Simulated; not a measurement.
# Cu2O (Cuprite): given cell or relaxed cell?

Wanted: the change of the gap of Cu2O (Cuprite) on relaxing cell and ions.

Program: an electronic-structure code. Level of theory: LDA, HSE06 and G0W0, plane waves, PAW. Results are calculated unless marked as measured.

Most raw output is cut from this account.

The database entry behind the starting cell differs from later determinations by our own check (0.1 to 0.3 % short, probably kX units), so it need not match the best structure at ambient conditions.

In doubt: one-shot GW on d or f shells is unsure (steps 6, 7), so the values of those runs are not to be relied on.

### Step 1. The structure

Symmetry: Pn-3m, No. 224, cubic system. Conventional cell: a = 4.260 Å, b = 4.260 Å, c = 4.260 Å, α = 90.00°, β = 90.00°, γ = 90.00°. Nearest to Cu lie 2 O at 1.84 Å. Nearest to O lie 4 Cu at 1.84 Å. Farther neighbours and most contacts between anions are not listed.

The cell and positions come from the Crystallography Open Database and are kept as given unless a step says otherwise. The default PAW set here is soft_2. Its files were made with PBE.

### Step 2. LDA bands at the given cell

The cheap functional maps the bands first; the places of the edges decide which points the dearer methods must see.

This step: DFT, LDA, plane waves, PAW.

Input file input.yaml:

```yaml
crystal:
  lattice:
    - [4.26, 0.0, 0.0]
    - [0.0, 4.26, 0.0]
    - [0.0, 0.0, 4.26]
  atoms:
    - { symbol: Cu, position: [0.25, 0.25, 0.25] }
    - { symbol: Cu, position: [0.25, 0.75, 0.75] }
    - { symbol: Cu, position: [0.75, 0.75, 0.25] }
    - { symbol: Cu, position: [0.75, 0.25, 0.75] }
    - { symbol: O, position: [0.0, 0.0, 0.0] }
    - { symbol: O, position: [0.5, 0.5, 0.5] }
kpoints:
  mp_grid: { grid: [6, 6, 6] }
  band_path:
    path:
      - [[0.0, 0.0, 0.0], [0.0, 0.5, 0.0], [0.5, 0.5, 0.0], [0.0, 0.0, 0.0], [0.5, 0.5, 0.5], [0.0, 0.5, 0.0]]
      - [[0.5, 0.5, 0.5], [0.5, 0.5, 0.0]]
    npoints: 10
hamiltonian:
  xc: lda
scf:
  occupations: { method: fermi_dirac, width: 0.02 }
  n_extra_bands: 6
output:
  eigenvalues: true
  forces: true
  stress: true
  write_density: true
  write_potential: true
  elf: true
  volumetric_format: npy
```

Started as:

```console
$ dft run input.yaml --threads 3 --pin off --max-ram 92160MiB --backend cuda --events-out ev --progress --plain --runs-dir out --devices 1 --max-vram 13GiB
```

Elapsed: 8.9 s, on 1 × NVIDIA H100 80GB HBM3 (shared by 6 runs) with 3 threads of AMD EPYC 7R13 (Zen 3), shared host; peak memory 0.92 GiB; 6.1 s of CPU time.

This step gave:

- pressure: -8.390 GPa
- filled bands: 44
- gap: 0.5376 eV
- valence top at: Γ
- conduction bottom at: Γ
- least direct gap: 0.5376 eV

The gap is direct, at Γ. The pressure of -8 GPa says that this functional would shrink the cell; it is kept.

### Step 3. Relaxing cell and ions

Gaps follow bond lengths, so the structure is brought to rest first.

input.yaml, the sections that differ from step 2:

```yaml
kpoints:
  mp_grid: { grid: [6, 6, 6] }
scf:
  occupations: { method: fermi_dirac, width: 0.02 }
relax:
  f_tol: 0.01
  max_steps: 60
  cell: {}
# crystal, hamiltonian: as in step 2
# output: removed
```

Elapsed: 6.3 s, on 1 × NVIDIA H100 80GB HBM3 (shared by 6 runs) with 3 threads; peak memory 0.93 GiB.

Step by step:

```
step  energy less that of the first step (eV)  largest force component (eV/Å)  pressure (GPa)  volume (Å³)
   1                                   0.0000                          0.0000           -8.39        77.31
   2                                  -0.1074                          0.0000           -4.55        74.86
   3                                  -0.1509                          0.0000            0.60        72.17
   4                                  -0.1505                          0.0000           -0.03        72.47
  5*                                  -0.1391                          0.0000           -0.29        72.47
   6                                  -0.1396                          0.0000            0.00        72.34
  7*                                  -0.1390                          0.0000           -0.01        72.34
```

Relaxation steps marked * repeat the geometry before them on a plane-wave basis chosen anew for their cell, so energy and pressure can jump there.

The run keeps the 48 symmetry operations that it works with, so distortions that break them were not tested.

```
conventional cell, symmetrised  before  after  change
                         a (Å)   4.260  4.167  -2.2 %
                         b (Å)   4.260  4.167  -2.2 %
                         c (Å)   4.260  4.167  -2.2 %
              volume (Å³/atom)   12.88  12.06  -6.4 %
```

### Step 4. LDA at the relaxed cell

Input file input.yaml:

```yaml
crystal:
  lattice:
    - [4.1666169966, 0.0, 0.0]
    - [0.0, 4.1666169966, 0.0]
    - [0.0, 0.0, 4.1666169966]
  atoms:
    - { symbol: Cu, position: [0.25, 0.25, 0.25] }
    - { symbol: Cu, position: [0.25, 0.75, 0.75] }
    - { symbol: Cu, position: [0.75, 0.75, 0.25] }
    - { symbol: Cu, position: [0.75, 0.25, 0.75] }
    - { symbol: O, position: [0.0, 0.0, 0.0] }
    - { symbol: O, position: [0.5, 0.5, 0.5] }
kpoints:
  mp_grid: { grid: [6, 6, 6] }
  band_path:
    path:
      - [[0.0, 0.0, 0.0], [0.0, 0.5, 0.0], [0.5, 0.5, 0.0], [0.0, 0.0, 0.0], [0.5, 0.5, 0.5], [0.0, 0.5, 0.0]]
      - [[0.5, 0.5, 0.5], [0.5, 0.5, 0.0]]
    npoints: 10
hamiltonian:
  xc: lda
scf:
  occupations: { method: fermi_dirac, width: 0.02 }
  n_extra_bands: 6
output:
  eigenvalues: true
  forces: true
  stress: true
```

It took 4.2 s on 1 × NVIDIA H100 80GB HBM3 (shared by 6 runs) with 3 threads; peak memory 0.93 GiB.

This step gave:

| Item | Value |
| --- | --- |
| pressure | -0.006116 GPa |
| gap | 0.7068 eV |
| valence top at | Γ |
| conduction bottom at | Γ |
| least direct gap | 0.7068 eV |

The gap is direct, at Γ.

### Step 5. HSE06 at the relaxed cell

HSE06 mixes in a quarter of exact exchange at short range. Exchange couples all pairs of k points, which makes a full band path dear, so levels are read on the mesh and at chosen points.

This step: DFT, HSE06, plane waves, PAW.

Input file input.yaml:

```yaml
crystal:
  lattice:
    - [4.1666169966, 0.0, 0.0]
    - [0.0, 4.1666169966, 0.0]
    - [0.0, 0.0, 4.1666169966]
  atoms:
    - { symbol: Cu, position: [0.25, 0.25, 0.25] }
    - { symbol: Cu, position: [0.25, 0.75, 0.75] }
    - { symbol: Cu, position: [0.75, 0.75, 0.25] }
    - { symbol: Cu, position: [0.75, 0.25, 0.75] }
    - { symbol: O, position: [0.0, 0.0, 0.0] }
    - { symbol: O, position: [0.5, 0.5, 0.5] }
kpoints:
  mp_grid: { grid: [4, 4, 4] }
  band_path:
    path: [[0.0, 0.0, 0.0], [0.0, 0.5, 0.0], [0.5, 0.5, 0.0], [0.5, 0.5, 0.5]]
    npoints: 1
hamiltonian:
  xc: hse06
scf:
  occupations: { method: fixed }
  n_extra_bands: 6
output:
  eigenvalues: true
```

Wall time 15 s (1 × NVIDIA H100 80GB HBM3 (shared by 6 runs) with 3 threads); peak memory 1.2 GiB; 24 s of CPU time.

Numbers from this step:

| Quantity | Value |
| --- | --- |
| gap | 2.202 eV |
| valence top at | Γ |
| conduction bottom at | Γ |
| least direct gap | 2.202 eV |

The gap stands +1.50 eV against LDA.

### Step 6. G0W0 at the relaxed cell

Now the one-shot GW correction: screening in the RPA, then the self-energy of the levels asked for.

This step: G0W0 on LDA, plane waves, PAW.

Changes to input.yaml since step 5:

```diff
@@ -14,11 +14,11 @@
   mp_grid: { grid: [4, 4, 4] }
-  band_path:
-    path: [[0.0, 0.0, 0.0], [0.0, 0.5, 0.0], [0.5, 0.5, 0.0], [0.5, 0.5, 0.5]]
-    npoints: 1
 hamiltonian:
-  xc: hse06
+  xc: lda
 scf:
   occupations: { method: fixed }
-  n_extra_bands: 6
-output:
-  eigenvalues: true
+gw:
+  n_empty_bands: 266
+  ecut_chi: 138
+  qp_bands: [v2, c2]
+  qp_kpoints: band_edges
+  screening: { model: contour_deformation }
```

Elapsed: 17 s, on 1 × NVIDIA H100 80GB HBM3 (shared by 6 runs) with 3 threads; peak memory 1.3 GiB.

Numbers from this step:

```yaml
bands_summed: 310
rpa_eps_infinity_on_this_mesh_eigenvalues: 15.66, 15.66, 15.66
plane_waves_in_the_screening_matrix: 251
g0w0_gap_on_the_mesh: 1.197 eV
k_of_the_valence_top: 0, 0, 0
k_of_the_conduction_bottom: 0, 0, 0
starting_gap_on_the_mesh: 0.7068 eV
least_direct_g0w0_gap_on_the_computed_points: 1.197 eV
```

The gap on the mesh goes from 0.71 eV to 1.20 eV, a correction of +0.49 eV, though a band edge has moved to another state.

### Step 7. G0W0 at the given cell

Changes to input.yaml since step 6:

```diff
@@ -2,5 +2,5 @@
   lattice:
-    - [4.1666169966, 0.0, 0.0]
-    - [0.0, 4.1666169966, 0.0]
-    - [0.0, 0.0, 4.1666169966]
+    - [4.26, 0.0, 0.0]
+    - [0.0, 4.26, 0.0]
+    - [0.0, 0.0, 4.26]
   atoms:
@@ -19,3 +19,3 @@
 gw:
-  n_empty_bands: 266
+  n_empty_bands: 284
   ecut_chi: 138
```

It took 22 s on 1 × NVIDIA H100 80GB HBM3 (shared by 6 runs) with 3 threads; peak memory 1.3 GiB.

Numbers from this step:

```
bands summed                                 : 328
RPA ε∞ on this mesh (eigenvalues)            : 11.38, 11.38, 11.38
plane waves in the screening matrix          : 257
G0W0 gap on the mesh                         : 1.380 eV
k of the valence top                         : 0, 0, 0
k of the conduction bottom                   : 0, 0, 0
starting gap on the mesh                     : 0.5375 eV
least direct G0W0 gap on the computed points : 1.380 eV
```

The gap on the mesh goes from 0.54 eV to 1.38 eV, a correction of +0.84 eV. Between the two edge states, bare exchange in place of the xc potential would open the gap by 8.70 eV, and correlation takes back 7.86 eV.

### Step 8. Together

G0W0 rows are gaps on the mesh, lowered by the amount that the mesh misses the start's edges, a rough step that assumes the same correction there.

```csv
level,given cell (eV),relaxed cell (eV),change (eV)
LDA,0.54,0.71,+0.17
HSE06,-,2.20,-
G0W0@LDA,1.38,1.20,−0.18
```

### Step 9. Results

```json
{"volume change": "−6.4 %", "LDA, given cell": "0.54 eV", "LDA, relaxed cell": "0.71 eV", "HSE06, relaxed cell": "2.20 eV", "G0W0@LDA, relaxed cell": "1.20 eV", "G0W0@LDA, given cell": "1.38 eV", "known limits": "not at the basis limit; d shell near the gap, gap tends to lie low; coarse k mesh"}
```

In words: Relaxation changes the volume by −6.4 % and the gap by +0.17 eV (LDA) and −0.18 eV (G0W0@LDA). Bands and cutoff are finite, so the gap is not at the basis limit. The miss can reach some tenths of an eV and take either sign; the mesh is an error of its own. The 4×4×4 mesh is coarse for this cell (its supercell is 17 Å along the shortest edge). The RPA ε∞ on it, from the LDA start, is 11.38; such meshes misread the long-range screening, most where the gap is narrow. A d shell, filled or nearly so, lies near the gap. One-shot GW converges very slowly in bands there, not always from below, and on a semilocal start the gap tends to come out low; starts rich in exact exchange can overshoot instead.

[Paths, hosts, dates, memory and timing lines, banners, echoed tables and standing remarks are left out of the program output.]

[Logs are printed without paths, hosts, clocks, repeated set-up lines and the standing remarks that a program may print on its own settings, such as how far it seeks lower states.]

[Runs of the session that timed out or met a known fault of the program may be left out.]

[Cells called generated may have been cut or substituted from an entry of the Crystallography Open Database or the Materials Project.]

[Hosts, paths, dates, database ids (printed as entryN), source tags and the programs' standing remarks are cut or masked in the printed files.]
